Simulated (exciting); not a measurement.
## Core excitons at the F K edge of TlF

How far do the exchange and direct terms reshape the F K edge of TlF?

Method: X-ray absorption, core-level Bethe-Salpeter equation, exchange and statically screened direct term, Tamm-Dancoff, all-electron LAPW+lo LDA, in exciting sodium.

The database entry behind the starting cell is an old determination (1935), so it need not match the best structure at ambient conditions.

**1. The starting structure**

The structure is orthorhombic, space group Fmmm (No. 69). Conventional cell: a = 5.180 Å, b = 5.495 Å, c = 6.080 Å, α = 90.00°, β = 90.00°, γ = 90.00°. Nearest to Tl lie 2 F at 2.59 Å. F has 2 Tl at 2.59 Å nearest. Farther neighbours and most contacts between anions are not listed.

As a file:

```cif
data_structure
_symmetry_space_group_name_H-M 'Fmmm'
_symmetry_Int_Tables_number 69
_cell_length_a 5.1800
_cell_length_b 5.4950
_cell_length_c 6.0800
_cell_angle_alpha 90.000
_cell_angle_beta 90.000
_cell_angle_gamma 90.000
_cell_volume 173.06
loop_
_atom_site_label
_atom_site_type_symbol
_atom_site_symmetry_multiplicity
_atom_site_Wyckoff_symbol
_atom_site_fract_x
_atom_site_fract_y
_atom_site_fract_z
_atom_site_occupancy
Tl1 Tl 4 a 0.00000 0.00000 0.00000 1
F1 F 4 b 0.50000 0.00000 0.00000 1
```

Differences between curves are given as r.m.s. difference over r.m.s. height.

**2. The self-consistent potential**

The species files are the program's own, with muffin-tin radii set in the input.

Contents of input.xml:

```
<input>
  <title>TlF</title>
  <structure speciespath="." autormt="false" epslat="1.0e-5">
    <crystal>
      <basevect>0.0000000000 5.1920225265 5.7447674178</basevect>
      <basevect>4.8943906619 0.0000000000 5.7447674178</basevect>
      <basevect>4.8943906619 5.1920225265 0.0000000000</basevect>
    </crystal>
    <species speciesfile="Tl.xml" rmt="2.300">
      <atom coord="0.0000000000 0.0000000000 0.0000000000"/>
    </species>
    <species speciesfile="F.xml" rmt="2.300">
      <atom coord="0.5000000000 0.5000000000 0.5000000000"/>
    </species>
  </structure>
  <groundstate do="fromscratch" xctype="LDA_PW" ngridk="4 4 4" rgkmax="7" gmaxvr="14" nempty="8" swidth="0.001" maxscl="100" epsengy="1e-5"/>
</input>
```

Launch:

```console
$ OMP_NUM_THREADS=1 mpirun -n 2 exciting
```

Numbers of over 12 decimals in the logs are rounded to 6 here.

What it wrote:

```text
EXCITING SODIUM started
********************************************************************************
* Ground-state run starting from atomic densities                              *
********************************************************************************
+ Starting initialization                                                      +
[... lattice and species ...]
 Spin treatment                             :    spin-unpolarised
 Number of Bravais lattice symmetries       :       8
[...]
+ Self-consistent loop stopped                                                 +
 STATE.OUT is written
********************************************************************************
* Groundstate module stopped                                                   *
********************************************************************************
 Total time spent (seconds)                 :        18.00
- CAUTION! Warnings have been written in file WARNING.OUT !                    -
| EXCITING SODIUM stopped                                                      =
[key lines of the parts left out:]
Total energy                               :    -20376.92297301
Fermi energy                               :         0.08669563
```

It took 20 s on 2 MPI ranks of Arm Neoverse V1, shared host.

The warnings file holds hints only, no warning.

The mesh shows a gap of 1.79 eV. Core levels (Dirac, from the valence top):

```
atom  level  energy (eV)
   F  1s1/2       -648.6
```

**3. A richer basis for the empty states**

Each species file gets more local orbitals, built from u and its energy derivative at 0.15 Ha and u at 0.9 Ha.

input.xml is that of step 2.

Contents of SPECIES.xml, added lines:

```
<lo l="L">  <!-- L = 0, 1, 2, and 3 from Cs on -->
  <wf matchingOrder="0" trialEnergy="0.1500" searchE="false"/>
  <wf matchingOrder="1" trialEnergy="0.1500" searchE="false"/>
  <wf matchingOrder="0" trialEnergy="0.9000" searchE="false"/>
</lo>
```

Launch:

```console
$ OMP_NUM_THREADS=1 mpirun -n 2 exciting
```

What it wrote:

```text
EXCITING SODIUM started
********************************************************************************
* Ground-state run starting from atomic densities                              *
********************************************************************************
+ Starting initialization                                                      +
[... lattice and species ...]
 Spin treatment                             :    spin-unpolarised
 Number of Bravais lattice symmetries       :       8
[...]
+ Self-consistent loop stopped                                                 +
 STATE.OUT is written
********************************************************************************
* Groundstate module stopped                                                   *
********************************************************************************
 Total time spent (seconds)                 :        19.95
- CAUTION! Warnings have been written in file WARNING.OUT !                    -
| EXCITING SODIUM stopped                                                      =
[key lines of the parts left out:]
Total energy                               :    -20376.92346154
Fermi energy                               :         0.08706798
```

It took 21 s on 2 MPI ranks.

Against the first ground state the total energy moves by -7 meV an atom and the gap by -0.01 eV.

**4. Screening, kernels and BSE for F atom 2**

The absorber has 2 Tl at 2.59 Å, 2 Tl at 2.75 Å and 2 Tl at 3.04 Å (distorted octahedral, site symmetry mmm).

input.xml, as its differences from that of step 3:

```diff
@@ -15,3 +15,20 @@
   </structure>
-  <groundstate do="fromscratch" xctype="LDA_PW" ngridk="4 4 4" rgkmax="7" gmaxvr="14" nempty="8" swidth="0.001" maxscl="100" epsengy="1e-5"/>
+  <groundstate do="skip" xctype="LDA_PW" ngridk="4 4 4" rgkmax="7" gmaxvr="14" nempty="8" swidth="0.001" maxscl="100" epsengy="1e-5"/>
+  <xs xstype="BSE" ngridk="4 4 4" ngridq="4 4 4" vkloff="0.097 0.273 0.493" rgkmax="7" nempty="21" gqmax="3" lmaxapwwf="5" lmaxemat="2" broad="0.01654" tevout="true">
+    <energywindow intv="23.460 25.077" points="439"/>
+    <screening screentype="full" nempty="39"/>
+    <BSE xas="true" xasspecies="2" xasatom="1" xasedge="K" bsetype="singlet" nstlxas="1 17"/>
+    <qpointset>
+      <qpoint>0 0 0</qpoint>
+    </qpointset>
+    <plan>
+      <doonly task="xsgeneigvec"/>
+      <doonly task="writepmatxs"/>
+      <doonly task="scrgeneigvec"/>
+      <doonly task="scrwritepmat"/>
+      <doonly task="screen"/>
+      <doonly task="scrcoulint"/>
+      <doonly task="exccoulint"/>
+    </plan>
+  </xs>
 </input>
```

Contents of input.xml for the last start (plan only):

```
  <plan>
    <doonly task="bse"/>
  </plan>
```

Launch:

```console
$ OMP_NUM_THREADS=1 mpirun -n 2 exciting
$ OMP_NUM_THREADS=2 exciting
```

What it wrote:

```text
| EXCITING SODIUM started for task xsgeneigvec ( 301)                          =
One-shot GS runs for BSE calculations
One-shot GS runs for k+qmt/2 grids
Info(xsgeneigvec): Generating eigenvectors for Q-point      1
Info(xsgeneigvec): Generation of eigenvectors finished
| EXCITING SODIUM started for task writepmatxs ( 320)                          =
Info(writepmatxs): Momentum matrix elements finished
| EXCITING SODIUM started for task scrgeneigvec ( 401)                         =
One-shot GS runs for BSE calculations
One-shot GS runs for k+qmt/2 grids
[...]
Info(setup_bse_block): Setting up RR part of hamiltonian
Info(setup_bse_block): Singlet spin state
Info(bse): Diagonalizing RR Hamiltonian (TDA)
Info(bse): Invoking Lapack routine ZHEEVR
      2176 eigen solutions found in the interval:
         i1=       1 i2=    2176
Info(bse): Writing excition energies and oscillator strengths to text file.
Info(makespectrum_dist): Making spectrum using formula for coupling with time reversed AR basis.
Info(makespectrum_dist): Using formalism for vanishing momentum transfer.
Info(writederived): Writing quantities derived from the macroscopic dielectric function.
Info(bselauncher): Spectrum finished for iqmt=  1
Info(bselauncher): All done for BSE type singlet
```

Wall time 9.7 min (2 MPI ranks).

Wall time by task: xsgeneigvec 5.6 s, writepmatxs 6.9 s, scrgeneigvec 2.7 s, scrwritepmat 2.6 s, screen 2.2 min, scrcoulint 2.6 min, exccoulint 4.4 min, bse 12 s.

The F K spectrum of F atom 2 (energy from the Kohn–Sham onset, core level to the lowest empty state found on the meshes used, 650.37 eV; the ground-state mesh sets it, and the shifted mesh has its lowest transition 0.41 eV above it; Im ε scaled to the maximum of the singlet run; cut below the end of the band set):

```
E (eV)  isotropic  ε ∥ a  ε ∥ b  ε ∥ c
  -4.0       0.02   0.02   0.02   0.02
  -3.5       0.03   0.03   0.03   0.03
  -3.0       0.04   0.03   0.03   0.04
  -2.5       0.05   0.04   0.04   0.05
  -2.0       0.06   0.05   0.06   0.08
  -1.5       0.10   0.08   0.09   0.13
  -1.0       0.17   0.12   0.14   0.24
  -0.5       0.37   0.25   0.28   0.57
   0.0       0.86   0.50   0.67   1.41
   0.5       0.98   0.74   1.14   1.07
   1.0       0.91   0.96   1.22   0.54
   1.5       0.72   1.01   0.75   0.41
   2.0       0.57   0.80   0.55   0.37
   2.5       0.51   0.63   0.56   0.34
   3.0       0.43   0.57   0.40   0.31
   3.5       0.47   0.67   0.45   0.29
   4.0       0.41   0.57   0.43   0.22
   4.5       0.29   0.42   0.29   0.16
   5.0       0.22   0.32   0.22   0.11
   5.5       0.16   0.23   0.15   0.09
   6.0       0.12   0.17   0.11   0.07
   6.5       0.09   0.12   0.08   0.06
   7.0       0.07   0.09   0.06   0.07
   7.5       0.08   0.08   0.06   0.08
   8.0       0.09   0.09   0.06   0.13
   8.5       0.14   0.09   0.07   0.26
   9.0       0.19   0.09   0.09   0.39
   9.5       0.22   0.10   0.12   0.44
  10.0       0.24   0.11   0.17   0.44
  10.5       0.29   0.12   0.22   0.52
  11.0       0.39   0.16   0.27   0.74
  11.5       0.41   0.20   0.44   0.58
  12.0       0.41   0.21   0.56   0.46
  12.5       0.44   0.27   0.58   0.48
  13.0       0.39   0.32   0.46   0.39
  13.5       0.41   0.39   0.48   0.36
  14.0       0.47   0.55   0.48   0.39
  14.5       0.49   0.58   0.47   0.41
  15.0       0.47   0.58   0.48   0.36
  15.5       0.37   0.44   0.38   0.30
  16.0       0.30   0.35   0.28   0.27
  16.5       0.25   0.32   0.22   0.20
  17.0       0.22   0.27   0.24   0.15
  17.5       0.19   0.20   0.25   0.14
  18.0       0.17   0.17   0.23   0.12
  18.5       0.16   0.18   0.21   0.10
  19.0       0.20   0.24   0.24   0.10
  19.5       0.24   0.31   0.28   0.14
  20.0       0.28   0.32   0.31   0.20
  20.5       0.29   0.35   0.30   0.21
```

Maxima (height): 0.3 eV (1.00), 3.6 eV (0.47), 12.5 eV (0.45) and 14.8 eV (0.50).

The Hamiltonian has 2176 rows. The lowest groups of eigenvalues and the brightest ones, on the scale above (the program counts from the shifted mesh's onset, 0.41 eV higher). Core spinors bring spin-forbidden partners, so dark means forbidden by spin or by symmetry, and the shifted mesh splits states that symmetry would keep together:

```
energy (eV)  states within 10 meV  relative strength
     -0.281                     2              0.078
     -0.131                     2              0.012
     -0.011                     2               0.40
      0.049                     1               dark
      0.059                     1               1.00
      0.115                     2               0.57
      0.197                     2               0.60
      0.480                     2               0.83
      0.848                     2               0.43
      1.054                     3               0.60
     10.847                     2               0.47
```

**5. Independent particles**

input.xml, as its differences from that of step 4:

```diff
@@ -19,3 +19,3 @@
     <screening screentype="full" nempty="39"/>
-    <BSE xas="true" xasspecies="2" xasatom="1" xasedge="K" bsetype="singlet" nstlxas="1 17"/>
+    <BSE xas="true" xasspecies="2" xasatom="1" xasedge="K" bsetype="IP" nstlxas="1 17"/>
     <qpointset>
@@ -24,9 +24,3 @@
     <plan>
-      <doonly task="xsgeneigvec"/>
-      <doonly task="writepmatxs"/>
-      <doonly task="scrgeneigvec"/>
-      <doonly task="scrwritepmat"/>
-      <doonly task="screen"/>
-      <doonly task="scrcoulint"/>
-      <doonly task="exccoulint"/>
+      <doonly task="bse"/>
     </plan>
```

Launch:

```console
$ OMP_NUM_THREADS=2 exciting
```

What it wrote:

```text
| EXCITING SODIUM started for task bse ( 445)                                  =
Info(bselauncher): Init time:    1.333196
Info(bselauncher): Setting up and diagonalizing BSE Hamiltonian.
Info(bselauncher): Using momentum transfer vectors from list :   1 to  1
Info(bselauncher): Distributing qmt-points over   1 processes.
Info(bselauncher): BSE type: IP
Info(bselauncher): Momentum transfer list index: iqmt=  1
Info(bselauncher): Momentum transfer: vqmtl=   0.000   0.000   0.000
Info(bse): Inspecting occupations...
Info(setranges_modxs): Number of non-reduced k-points:       64
[...]
highest unoccupied state:  30
  Opening gap with a scissor of:      0.000/H      0.000/eV
Info(select_transitions): Number of participating transitions:    2176
Info(bse): Selecting transitions...
Info(bse):bsegap (eV):   650.778459
Info(bse): IP requested, nothing much to do
Info(bse): Writing excition energies and oscillator strengths to text file.
Info(makespectrum_dist): Making spectrum using formula for coupling with time reversed AR basis.
Info(makespectrum_dist): Using formalism for vanishing momentum transfer.
Info(writederived): Writing quantities derived from the macroscopic dielectric function.
Info(bselauncher): Spectrum finished for iqmt=  1
Info(bselauncher): All done for BSE type IP
```

The job ended after 3 s (2 threads).

Maxima (height): 2.2 eV (0.55), 3.2 eV (0.55), 4.7 eV (0.58), 13.4 eV (0.39) and 15.9 eV (0.60). The spectrum differs from the singlet run by 61 % r.m.s. Moving the earlier curve by +1.7 eV leaves 30 %. The highest maximum lies at 15.9 eV (0.60), against 0.3 eV (1.00).

**6. Exchange alone**

input.xml, as its differences from that of step 5:

```diff
@@ -19,3 +19,3 @@
     <screening screentype="full" nempty="39"/>
-    <BSE xas="true" xasspecies="2" xasatom="1" xasedge="K" bsetype="IP" nstlxas="1 17"/>
+    <BSE xas="true" xasspecies="2" xasatom="1" xasedge="K" bsetype="RPA" nstlxas="1 17"/>
     <qpointset>
```

Launch:

```console
$ OMP_NUM_THREADS=2 exciting
```

What it wrote:

```text
| EXCITING SODIUM started for task bse ( 445)                                  =
Info(bselauncher): Init time:    1.330454
Info(bselauncher): Setting up and diagonalizing BSE Hamiltonian.
Info(bselauncher): Using momentum transfer vectors from list :   1 to  1
Info(bselauncher): Distributing qmt-points over   1 processes.
Info(bselauncher): BSE type: RPA
Info(bselauncher): Momentum transfer list index: iqmt=  1
Info(bselauncher): Momentum transfer: vqmtl=   0.000   0.000   0.000
Info(bse): Inspecting occupations...
Info(setranges_modxs): Number of non-reduced k-points:       64
[...]
Info(setup_bse_block): Setting up RR part of hamiltonian
Info(setup_bse_block): Using RPA approximation
Info(bse): Diagonalizing RR Hamiltonian (TDA)
Info(bse): Invoking Lapack routine ZHEEVR
      2176 eigen solutions found in the interval:
         i1=       1 i2=    2176
Info(bse): Writing excition energies and oscillator strengths to text file.
Info(makespectrum_dist): Making spectrum using formula for coupling with time reversed AR basis.
Info(makespectrum_dist): Using formalism for vanishing momentum transfer.
Info(writederived): Writing quantities derived from the macroscopic dielectric function.
Info(bselauncher): Spectrum finished for iqmt=  1
Info(bselauncher): All done for BSE type RPA
```

Elapsed: 12 s, on 2 threads.

Maxima (height): 2.2 eV (0.54), 3.2 eV (0.54), 4.7 eV (0.58), 13.4 eV (0.39) and 16.0 eV (0.60). The spectrum differs from the independent-particle run by 1 % r.m.s.

**7. Broadening**

Changed against the first singlet run: half width (eV) from 0.45 to 0.11.

input.xml, as its differences from that of step 6:

```diff
@@ -16,6 +16,6 @@
   <groundstate do="skip" xctype="LDA_PW" ngridk="4 4 4" rgkmax="7" gmaxvr="14" nempty="8" swidth="0.001" maxscl="100" epsengy="1e-5"/>
-  <xs xstype="BSE" ngridk="4 4 4" ngridq="4 4 4" vkloff="0.097 0.273 0.493" rgkmax="7" nempty="21" gqmax="3" lmaxapwwf="5" lmaxemat="2" broad="0.01654" tevout="true">
-    <energywindow intv="23.460 25.077" points="439"/>
+  <xs xstype="BSE" ngridk="4 4 4" ngridq="4 4 4" vkloff="0.097 0.273 0.493" rgkmax="7" nempty="21" gqmax="3" lmaxapwwf="5" lmaxemat="2" broad="0.00404" tevout="true">
+    <energywindow intv="23.460 25.077" points="1199"/>
     <screening screentype="full" nempty="39"/>
-    <BSE xas="true" xasspecies="2" xasatom="1" xasedge="K" bsetype="RPA" nstlxas="1 17"/>
+    <BSE xas="true" xasspecies="2" xasatom="1" xasedge="K" bsetype="singlet" nstlxas="1 17"/>
     <qpointset>
```

Launch:

```console
$ OMP_NUM_THREADS=2 exciting
```

What it wrote:

```text
| EXCITING SODIUM started for task bse ( 445)                                  =
Info(bselauncher): Init time:    1.339029
Info(bselauncher): Setting up and diagonalizing BSE Hamiltonian.
Info(bselauncher): Using momentum transfer vectors from list :   1 to  1
Info(bselauncher): Distributing qmt-points over   1 processes.
Info(bselauncher): BSE type: singlet
Info(bselauncher): Momentum transfer list index: iqmt=  1
Info(bselauncher): Momentum transfer: vqmtl=   0.000   0.000   0.000
Info(bse): Inspecting occupations...
[...]
Info(setup_bse_block): Setting up RR part of hamiltonian
Info(setup_bse_block): Singlet spin state
Info(bse): Diagonalizing RR Hamiltonian (TDA)
Info(bse): Invoking Lapack routine ZHEEVR
      2176 eigen solutions found in the interval:
         i1=       1 i2=    2176
Info(bse): Writing excition energies and oscillator strengths to text file.
Info(makespectrum_dist): Making spectrum using formula for coupling with time reversed AR basis.
Info(makespectrum_dist): Using formalism for vanishing momentum transfer.
Info(writederived): Writing quantities derived from the macroscopic dielectric function.
Info(bselauncher): Spectrum finished for iqmt=  1
Info(bselauncher): All done for BSE type singlet
```

It took 12 s on 2 threads.

Against the singlet run the r.m.s. difference is 33 %. The highest maximum lies at 0.1 eV (2.00), against 0.3 eV (1.00). Only the width of each line changes; the area stays. A table step wider than the lines misses their tops.

```
E (eV)  first run  this run
  -4.0       0.02      0.01
  -3.0       0.04      0.01
  -2.0       0.06      0.02
  -1.0       0.17      0.05
   0.0       0.86      1.58
   1.0       0.91      1.24
   2.0       0.57      0.51
   3.0       0.43      0.25
   4.0       0.41      0.42
   5.0       0.22      0.22
   6.0       0.12      0.10
   7.0       0.07      0.03
   8.0       0.09      0.05
   9.0       0.19      0.20
  10.0       0.24      0.22
  11.0       0.39      0.48
  12.0       0.41      0.37
  13.0       0.39      0.35
  14.0       0.47      0.54
  15.0       0.47      0.54
  16.0       0.30      0.29
  17.0       0.22      0.24
  18.0       0.17      0.18
  19.0       0.20      0.17
  20.0       0.28      0.31
```

[end of part 1 of 2]

[Banner, clock and machine lines of the logs are left out without a mark of their own.]

[Logs are printed without paths, hosts, clocks, repeated set-up lines and the standing remarks that a program may print on its own settings, such as how far it seeks lower states.]

[Hosts, paths, dates, database ids (printed as entryN), source tags and the programs' standing remarks are cut or masked in the printed files.]
